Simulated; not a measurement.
**Optical response of MnSb**

What colour and refractive index does MnSb have at this level of theory? The cell comes from an older database entry, whose edges can differ from later determinations, mostly by under a per cent.

Calculated with an electronic-structure code; DFT, PBE, plane-wave PAW, default files, scalar-relativistic, independent-particle optical response without local fields.

The database entry behind the starting cell differs from later determinations by our own check (a about 0.5 % long), so it need not match the best structure at ambient conditions.

## (1) Set-up

The structure is hexagonal, space group P6_3/mmc (No. 194). Conventional cell: a = 4.150 Å, b = 4.150 Å, c = 5.780 Å, α = 90.00°, β = 90.00°, γ = 120.00°. Nearest to Sb lie 6 Mn at 2.80 Å. Nearest to Mn lie 6 Sb at 2.80 Å and 2 Mn at 2.89 Å. Farther neighbours are not listed.

## (2) Spectrum

With the density converged, the vertical transitions are summed over the zone.

input.yaml

```yaml
crystal:
  lattice:
    - [4.15, 0.0, 0.0]
    - [-2.075, 3.5940054257, 0.0]
    - [0.0, 0.0, 5.78]
  atoms:
    - { symbol: Sb, position: [0.6666666667, 0.3333333333, 0.75] }
    - { symbol: Sb, position: [0.3333333333, 0.6666666667, 0.25] }
    - { symbol: Mn, position: [0.0, 0.0, 0.5], spin: 4.0 }
    - { symbol: Mn, position: [0.0, 0.0, 0.0], spin: 4.0 }
magnetization:
  spin_polarized: true
kpoints:
  mp_grid: { grid: [8, 8, 5] }
scf:
  occupations: { method: fermi_dirac, width: 0.05 }
hamiltonian:
  xc: pbe
  pseudopotentials: { kind: paw }
output:
  optics:
    e_range: [0, 20]
    de: 0.05
    sigma: 0.1
    drude_damping: 0.05
    nscf_kmesh: { grid: [9, 9, 6] }
    bands: { spectra_wanted_up_to: 20 }
```

Started as:

```bash
> dft run input.yaml --threads 4 --pin off --max-ram 8192MiB --backend cpu --events-out ev --progress --plain --runs-dir out
```

Numbers of over 12 decimals in the logs are rounded to 6 here.

Log:

```text
Engine: dft, aarch64-unknown-linux-gnu
Pseudopotentials: kind: paw
Pseudopotential: Sb, paw, valence charge 15, recommended cutoff 420 eV (normal), Sb.paw
Pseudopotential: Mn, paw, valence charge 15, recommended cutoff 420 eV (normal), Mn.paw
Functional definition: PBE
  parameter kappa = 0.804
  parameter beta = 0.066725
  exchange = pbe_x(kappa = kappa, mu = beta*pi^2/3)
  correlation = pbe_c(beta = beta)
Crystal: 4 atoms, lattice volume = 86.209 Å³
Basis set: ecut = 420 eV, 1657 PW (Γ)
Bands: 41, of which v1, the nominal top of the filled ones, is band 30 counted from 1 (29 counted from 0)
Symmetry: 24 space group operations
Space group: P63/mmc (ITA 194), of the structure as read, at distance tolerance 4.4e-5 Å
Magnetic group: BNS 194.263 (UNI 1493), of the structure as read, at distance tolerance 4.4e-5 Å
k-points: 30 of 320
Non-local potential: Sb, projectors of the file, l = 0: 2, l = 1: 2, l = 2: 2, l = 3: 2
Non-local potential: Mn, projectors of the file, l = 0: 3, l = 1: 2, l = 2: 3, l = 3: 1
PAW form: soft (Blöchl's): semilocal exchange-correlation on the pseudo side does not see the compensation charge
PAW one-centre angular grid: Sb, 590 points (default); XC on 64 Gauss nodes
PAW one-centre angular grid: Mn, 590 points (default); XC on 64 Gauss nodes
Initial density: superposition of atomic densities (chi_scale 0.1, normalization cell)
Starting moments: Σ|m| = 8 μB on 2 of 4 sites
Initial wavefunctions: pseudopotential atomic-orbital guess
Functional: x = pbe(κ = 0.804, μ = 0.219515), c = pbe(β = 0.066725)
iter 1 solved again at ethr=8.04e-4 eV; its pass at ethr=3.10e-3 eV (dr2=4.83e-1 eV) is discarded
SCF iter   1: F=—  HF=-20765.478280 eV  |F-HF|=—  |Δ(HF+E_count)|=         —  Δρ=1.87e-2 (↑1.24e-2 ↓1.87e-2)  dr2=4.90e-1  dr2_m=1.11e-1  M=7.027 μB ∫|m|=7.713 μB  β_m=0.30  ethr=8.04e-4  ⟨swp⟩=1.4  Hψ=12874  notcnv=0
Mixer restart at iter 1: flushing history
preconditioner: auto → Kerker (q_TF=auto, 2.568 Å⁻¹)  [metal: Δε(μ)=0.034 eV  Ē_g=7.313 eV  σ=0.050 eV  W_gap=0.17  n_scr=22 (ndim 8)  ℏωp=19.6 eV  f_vac=0.000  D(μ)=2.37/eV (n_scr^D=22)]
spin=Collinear: Kerker preconditioning applied to the charge; magnetization (m = ρ↑ − ρ↓) channel mixes plain (no charge-response kernel on spin).
SCF iter   2: F=—  HF=-20765.918013 eV  |F-HF|=—  |Δ(HF+E_count)|=   4.40e-1  Δρ=1.66e-2 (↑9.18e-3 ↓1.66e-2)  dr2=4.78e-1  dr2_m=6.68e-2  M=6.963 μB ∫|m|=7.692 μB  β_m=0.65  ethr=8.04e-4  ⟨swp⟩=2.0  Hψ=3088  notcnv=0
SCF iter   3: F=—  HF=-20766.659935 eV  |F-HF|=—  |Δ(HF+E_count)|=   7.42e-1  Δρ=9.61e-3 (↑7.01e-3 ↓9.61e-3)  dr2=1.92e-1  dr2_m=3.68e-2  M=6.740 μB ∫|m|=7.562 μB  β_m=0.82  ethr=7.97e-4  ⟨swp⟩=3.0  Hψ=4322  notcnv=0
SCF iter   4: F=—  HF=-20766.623056 eV  |F-HF|=—  |Δ(HF+E_count)|=         —  Δρ=2.83e-3 (↑2.83e-3 ↓1.58e-3)  dr2=2.30e-2  dr2_m=1.93e-3  M=6.680 μB ∫|m|=7.535 μB  β_m=0.82  ethr=3.20e-4  ⟨swp⟩=2.6  Hψ=4105  notcnv=0  defer=167
Mixer restart at iter 4: flushing history
SCF iter   5: F=—  HF=-20766.633324 eV  |F-HF|=—  |Δ(HF+E_count)|=   1.03e-2  Δρ=4.41e-3 (↑4.41e-3 ↓3.56e-3)  dr2=3.85e-2  dr2_m=3.00e-4  M=6.709 μB ∫|m|=7.545 μB  β_m=0.67  ethr=3.83e-5  ⟨swp⟩=2.2  Hψ=4697  notcnv=0  defer=167
SCF iter   6: F=—  HF=-20766.637502 eV  |F-HF|=—  |Δ(HF+E_count)|=   4.18e-3  Δρ=2.15e-3 (↑9.43e-4 ↓2.15e-3)  dr2=3.60e-3  dr2_m=1.41e-3  M=6.735 μB ∫|m|=7.577 μB  β_m=0.85  ethr=3.83e-5  ⟨swp⟩=2.0  Hψ=4639  notcnv=0  defer=167
SCF iter   7: F=—  HF=-20766.642462 eV  |F-HF|=—  |Δ(HF+E_count)|=   4.96e-3  Δρ=1.29e-3 (↑4.19e-4 ↓1.29e-3)  dr2=2.30e-3  dr2_m=3.42e-4  M=6.761 μB ∫|m|=7.602 μB  β_m=0.92  ethr=6.00e-6  ⟨swp⟩=1.6  Hψ=2941  notcnv=0  defer=167
SCF iter   8: F=—  HF=-20766.642773 eV  |F-HF|=—  |Δ(HF+E_count)|=   3.11e-4  Δρ=1.70e-4 (↑1.70e-4 ↓1.58e-4)  dr2=1.27e-4  dr2_m=2.60e-7  M=6.767 μB ∫|m|=7.612 μB  β_m=0.96  ethr=3.83e-6  ⟨swp⟩=2.0  Hψ=3098  notcnv=0  defer=167
SCF iter   9: F=—  HF=-20766.642801 eV  |F-HF|=—  |Δ(HF+E_count)|=   2.82e-5  Δρ=1.02e-4 (↑4.64e-5 ↓1.02e-4)  dr2=1.39e-5  dr2_m=3.06e-6  M=6.766 μB ∫|m|=7.611 μB  β_m=0.95  ethr=2.11e-7  ⟨swp⟩=2.0  Hψ=3231  notcnv=0  defer=167
SCF iter  10: F=—  HF=-20766.642805 eV  |F-HF|=—  |Δ(HF+E_count)|=   3.67e-6  Δρ=4.35e-5 (↑1.25e-5 ↓4.35e-5)  dr2=2.58e-6  dr2_m=3.69e-7  M=6.766 μB ∫|m|=7.610 μB  β_m=0.97  ethr=2.32e-8  ⟨swp⟩=2.5  Hψ=3645  notcnv=0  defer=167
SCF iter  11: F=—  HF=-20766.642806 eV  |F-HF|=—  |Δ(HF+E_count)|=   1.45e-6  Δρ=1.23e-5 (↑1.23e-5 ↓6.68e-6)  dr2=2.86e-7  dr2_m=8.49e-9  M=6.766 μB ∫|m|=7.610 μB  β_m=0.99  ethr=4.30e-9  ⟨swp⟩=2.0  Hψ=3122  notcnv=0  defer=167
SCF iter  12: F=—  HF=-20766.642806 eV  |F-HF|=—  |Δ(HF+E_count)|=   1.59e-8  Δρ=2.01e-6 (↑2.01e-6 ↓6.66e-7)  dr2=3.35e-9  dr2_m=8.78e-10  M=6.766 μB ∫|m|=7.610 μB  β_m=0.99  ethr=4.76e-10  ⟨swp⟩=2.0  Hψ=3004  notcnv=0  defer=167
SCF iter  13: F=—  HF=-20766.642806 eV  |F-HF|=—  |Δ(HF+E_count)|=  7.20e-10  Δρ=7.61e-7 (↑7.61e-7 ↓6.34e-7)  dr2=1.85e-9  dr2_m=6.34e-12  M=6.766 μB ∫|m|=7.610 μB  β_m=1.00  ethr=5.59e-12  ⟨swp⟩=2.0  Hψ=4272  notcnv=0  defer=167
SCF iter  14: F=—  HF=-20766.642806 eV  |F-HF|=—  |Δ(HF+E_count)|=  4.00e-11  Δρ=3.27e-7 (↑1.95e-7 ↓3.27e-7)  dr2=3.03e-10  dr2_m=4.65e-12  M=6.766 μB ∫|m|=7.610 μB  β_m=1.00  ethr=3.08e-12  ⟨swp⟩=1.8  Hψ=2646  notcnv=0  defer=167
SCF iter  15: F=—  HF=-20766.642806 eV  |F-HF|=—  |Δ(HF+E_count)|=  2.18e-11  Δρ=3.13e-8 (↑2.38e-8 ↓3.13e-8)  dr2=9.29e-13  dr2_m=4.69e-13  M=6.766 μB ∫|m|=7.610 μB  β_m=1.00  ethr=1.00e-12  ⟨swp⟩=1.7  Hψ=2747  notcnv=0  defer=167
SCF iter  16: F=-20766.642806 eV  HF=-20766.642806 eV  |F-HF|=7.28e-12  |Δ(HF+E_count)|=    0.00e0  Δρ=1.82e-8 (↑6.20e-9 ↓1.82e-8)  dr2=6.73e-13  dr2_m=5.57e-14  M=6.766 μB ∫|m|=7.610 μB  ethr=1.00e-12  ⟨swp⟩=6.5  Hψ=7868  notcnv=0
SCF 1 converged in 16 iterations: F = -20766.642806 eV  dr2 = 6.73e-13
  greatest PAW one-centre occupation: 1.002 electrons in one spin orbital (limit 2), on the Mn atom at site 3 (counted from 0), in its partial waves of l = 1
NSCF: frozen V_eff on 48 k-points
output.optics: what the bands over the 85 summed would add to eps1, eps2 and the energy-loss function is held between a lower and an upper bound (8 Lanczos steps). eps1, eps2 and their loss function (loss_summed_bands) are given on every row as the summed bands alone make them. Along an axis, on a row where the two bounds hold the loss function to about 1 % of the greater of itself and 0.5 % of |1/eps|, its cell (loss_completed) is given, with the completed eps1 and eps2 that it is formed of (a cell that is left empty reads nan in the table and null in the record). The two bounds hold it so along every axis on all 400 rows up to 20.000 eV. [rest of the remark cut]
SCF converged after 16 iterations
Magnetization: 6.7658 μB (33.3829 up, 26.6171 down)
Absolute magnetization: 7.6173 μB (∫|ρ↑−ρ↓|, with the PAW one-centre terms)
Spin contamination: 0.3270 ħ² per cell (⟨S²⟩ above its minimum at these occupations)
Per-site moments (μB) at R_I (Å): [(-0.121618, 1.154179), (-0.121618, 1.154179), (3.453516, 1.154179), (3.453516, 1.154179)]
Free energy (F): -20766.642806 eV
Harris-Foulkes:  -20766.642806 eV  (|F-HF|=7.28e-12)
Internal energy: -20766.621909 eV  (E = F + TS)
E sigma→0 (E₀):  -20766.632357 eV
Entropy (-TS):   -0.020898 eV (-5.224 meV/atom)
Fermi energy:    12.054441 eV
--- Per-component energies (eV) ---
  E_band       = -837.418283
  E_kinetic    = 1019.351155
  E_local      = -7410.673637  (includes V_loc(G=0)·N_el)
  E_nonlocal   = 1222.262994
  E_hartree    = 3208.138409
  E_xc         = -501.097618
  E_vxc        = -479.440319  (∫ρ·V_xc dr)
  E_paw        = -11762.428490  (= ΣΔE_a)
  E_vpaw       = -1605.195232  (= ΣTr[D̂ρ^β])
  E_aug_tail   = -0.000022  (compensation charges beyond the density's cutoff)
  E_ewald      = -6542.174698
  E_smearing   = -0.020898  (= −TS)
  E_closure    = 0.000000  (closes the sum)
  Σ components = -20766.642806   (vs F -20766.642806, Δ=0.00e0)
--- Band table (eV; the first three rows and the last of 60) ---
  k-point 0 ↑: bands = [... 26 lower, 9.4393, 9.4393, 10.1729, 10.1729, 11.5297, 12.5383, 12.5383, 14.3155, ... 7 higher]
  k-point 1 ↑: bands = [... 26 lower, 9.3148, 9.3148, 9.9757, 9.9757, 11.3553, 12.8537, 12.8537, 13.6161, ... 7 higher]
  k-point 2 ↑: bands = [... 26 lower, 9.3772, 9.3772, 9.6466, 9.6466, 11.1983, 12.0244, 13.4818, 13.4818, ... 7 higher]
  k-point 29 ↓: bands = [... 26 lower, 12.3138, 12.6810, 12.7831, 12.8659, 13.1096, 13.1105, 13.4991, 13.6039, ... 7 higher]
```

Wall time 3 min (4 threads of Arm Neoverse V1, shared host); peak memory 2.5 GiB.

The column dr2 measures how far the density is from self-consistency, as an energy; F and HF (Harris–Foulkes) agree once it is small.

Numbers from this step:

| Property | Result |
| --- | --- |
| magnetization | 6.766 μB |
| absolute magnetization | 7.617 μB |
| site moments | -0.1216, -0.1216, 3.454, 3.454 μB |
| main peak of the optical conductivity above 1 eV, first axis | 4.240 eV |
| centre of weight of the strongest loss peak in the window | 16.33 eV |
| Drude plasma energy, first axis | 4.730 eV |
| bands summed | 85 |
| spectra valid up to | 30.95 eV |
| program's estimate of the k-sum error in Im epsilon | 0.2 % |
| electrons in the f-sum | 36.56 |

The Im ε has structure finer than the step of the table below, so its rows give means over 1 eV, whole bins alone (the curve runs from 0.3 to 20 eV). Peaks (eV: height): E ∥ z 1.6: 21.4, 4.5: 14.2.

Im ε against photon energy; means over each step:

```tsv
photon energy (eV)	E ∥ x or y	E ∥ z
1	37.6	33.6
2	16.4	15.0
3	14.2	11.9
4	11.3	12.9
5	7.16	8.33
6	4.37	4.85
7	5.24	4.20
8	3.59	3.01
9	2.37	2.51
10	1.66	1.82
11	1.23	1.41
12	0.929	1.07
13	0.725	0.838
14	0.582	0.716
15	0.542	0.584
16	0.451	0.460
17	0.389	0.404
18	0.318	0.357
19	0.321	0.261
```

Re ε against photon energy:

```tsv
photon energy (eV)	E ∥ x or y	E ∥ z
1	-16.9	-24.9
2	-1.58	-2.56
3	0.118	1.06
4	-1.29	1.12
5	-3.55	-6.02
6	-2.16	-2.03
7	-0.998	-2.69
8	-2.49	-1.78
9	-2.06	-1.72
10	-1.57	-1.38
11	-1.19	-0.999
12	-0.806	-0.864
13	-0.556	-0.535
14	-0.228	-0.345
15	-0.0845	-0.178
16	0.0440	0.00375
17	0.177	0.137
18	0.303	0.194
19	0.376	0.297
20	0.426	0.406
```

Values under 1 per cm are given as 1. Absorption coefficient against photon energy:

```tsv
photon energy (eV)	E ∥ x or y (1/cm)	E ∥ z (1/cm)
0.500	4.0e5	4.6e5
1.000	5.4e5	5.6e5
1.500	5.6e5	5.0e5
2.000	5.9e5	5.8e5
2.500	6.8e5	5.9e5
3.000	8.3e5	6.9e5
3.500	9.8e5	8.4e5
4.000	1.0e6	9.9e5
4.500	1.3e6	1.4e6
5.000	1.2e6	1.4e6
5.500	1.2e6	1.3e6
6.000	1.1e6	1.2e6
6.500	1.1e6	1.3e6
7.000	1.3e6	1.4e6
7.500	1.5e6	1.4e6
8.000	1.5e6	1.3e6
8.500	1.5e6	1.4e6
9.000	1.5e6	1.4e6
9.500	1.5e6	1.4e6
10.000	1.4e6	1.4e6
10.500	1.4e6	1.4e6
11.000	1.3e6	1.3e6
11.500	1.3e6	1.3e6
12.000	1.2e6	1.3e6
12.500	1.2e6	1.2e6
13.000	1.1e6	1.1e6
13.500	1.0e6	1.1e6
14.000	9.3e5	1.1e6
14.500	8.8e5	9.9e5
15.000	8.5e5	9.8e5
15.500	8.0e5	8.6e5
16.000	7.3e5	7.6e5
16.500	6.5e5	7.1e5
17.000	6.2e5	6.6e5
17.500	5.5e5	6.3e5
18.000	4.7e5	5.9e5
18.500	4.6e5	5.0e5
19.000	4.7e5	4.2e5
19.500	4.6e5	3.6e5
20.000	4.1e5	3.3e5
```

Refractive index n and extinction k against photon energy:

```tsv
photon energy (eV)	n, E ∥ x or y	k, E ∥ x or y	n, E ∥ z	k, E ∥ z
1	3.41	5.34	2.34	5.51
2	2.62	2.91	2.36	2.85
3	2.75	2.73	2.49	2.26
4	2.28	2.54	2.66	2.44
5	1.50	2.41	1.27	2.76
6	1.14	1.86	1.39	1.99
7	1.60	1.89	1.11	1.98
8	0.985	1.86	0.820	1.56
9	0.728	1.61	0.814	1.55
10	0.574	1.38	0.667	1.35
11	0.511	1.20	0.623	1.18
12	0.453	1.01	0.493	1.05
13	0.421	0.856	0.472	0.870
14	0.444	0.652	0.481	0.759
15	0.476	0.558	0.490	0.647
16	0.495	0.448	0.474	0.470
17	0.553	0.359	0.534	0.385
18	0.607	0.255	0.547	0.324
19	0.660	0.243	0.588	0.220
20	0.683	0.200	0.657	0.161
```

Table of loss function −Im 1/ε at q → 0 by energy loss; read off at these points:

```tsv
energy loss (eV)	E ∥ x or y	E ∥ z
0.50	0.0102	0.00741
1.00	0.0226	0.0201
1.50	0.0456	0.0529
2.00	0.0648	0.0716
2.50	0.0690	0.0896
3.00	0.0666	0.0882
3.50	0.0766	0.0839
4.00	0.0854	0.0767
4.50	0.0836	0.0669
5.00	0.111	0.0821
5.50	0.129	0.122
6.00	0.187	0.159
6.50	0.226	0.167
7.00	0.161	0.166
7.50	0.164	0.202
8.00	0.187	0.264
8.50	0.196	0.235
9.00	0.240	0.270
9.50	0.265	0.297
10.00	0.319	0.350
10.50	0.364	0.388
11.00	0.421	0.466
11.50	0.507	0.504
12.00	0.616	0.569
12.50	0.752	0.720
13.00	0.869	0.855
13.50	1.19	1.04
14.00	1.49	1.12
14.50	1.64	1.41
15.00	1.83	1.46
15.50	1.95	1.95
16.00	2.23	2.24
16.35	2.29	2.27
16.50	2.25	2.36
17.00	2.10	2.19
17.50	2.09	2.05
18.00	1.65	2.17
18.50	1.34	2.03
19.00	1.31	1.67
19.50	1.20	1.27
20.00	1.07	1.01
```

From ε follow the optical constants at some laser and lamp lines:

```tsv
wavelength (nm)	n xy	k xy	R (%) xy	1/α xy	n z	k z	R (%) z	1/α z
1064	2.93	4.659	68.4	18 nm	2.25	4.526	71.0	19 nm
532	2.70	2.724	48.8	16 nm	2.30	2.598	47.8	16 nm
405	2.70	2.773	49.5	12 nm	2.54	2.229	41.9	14 nm
365	2.36	2.826	51.0	10 nm	2.56	2.386	44.2	12 nm
308	2.27	2.578	47.6	9.5 nm	2.66	2.473	45.5	9.9 nm
248	1.50	2.409	50.2	8.2 nm	1.27	2.763	60.3	7.1 nm
193	1.28	1.620	34.6	9.5 nm	1.24	1.972	44.3	7.8 nm
```

In reflection the computed colour is light grey: x = 0.322, y = 0.335, luminous reflectivity 49 %.

## (3) Summary of results

| Quantity | Value |
| --- | --- |
| main peak of the optical conductivity above 1 eV, first axis | 4.24 eV |
| Drude plasma energy, first axis | 4.73 eV |
| centre of weight of the strongest loss peak in the window, first axis | 16.3 eV |

What this shows: At this level (PBE, independent particles) MnSb is a metal with a Drude plasma energy of 4.7 eV along x, 4.7 eV along y and 5.2 eV along z; it reflects 50 % at 550 nm for E ∥ x. Along x the bare Drude plasma energy is 4.7 eV; Re ε first rises through zero at 2.37 eV, far lower, because interband transitions screen the carriers. Im ε is 15 there, so the loss peak at that energy is weak. In reflection the computed colour is light grey: x = 0.322, y = 0.335, luminous reflectivity 49 %. In the base run ε includes the program's bounded estimate of what the bands above those summed add. The carriers' damping of 0.05 eV is typed, not computed; at 0.8 eV the carriers give 5 % of Im ε along the first axis; the rest comes from the sum over bands, which at low energy also holds close bands and the noise of the mesh. Spin-orbit coupling is left out although heavy atoms are present. The magnetic state comes from one start and need not be the lowest. The Fermi-Dirac width of 0.05 eV acts as an electron temperature of 580 K in the carriers' term.

[Logs are printed without paths, hosts, clocks, repeated set-up lines and the standing remarks that a program may print on its own settings, such as how far it seeks lower states.]

[Hosts, paths, dates, database ids (printed as entryN), source tags and the programs' standing remarks are cut or masked in the printed files.]
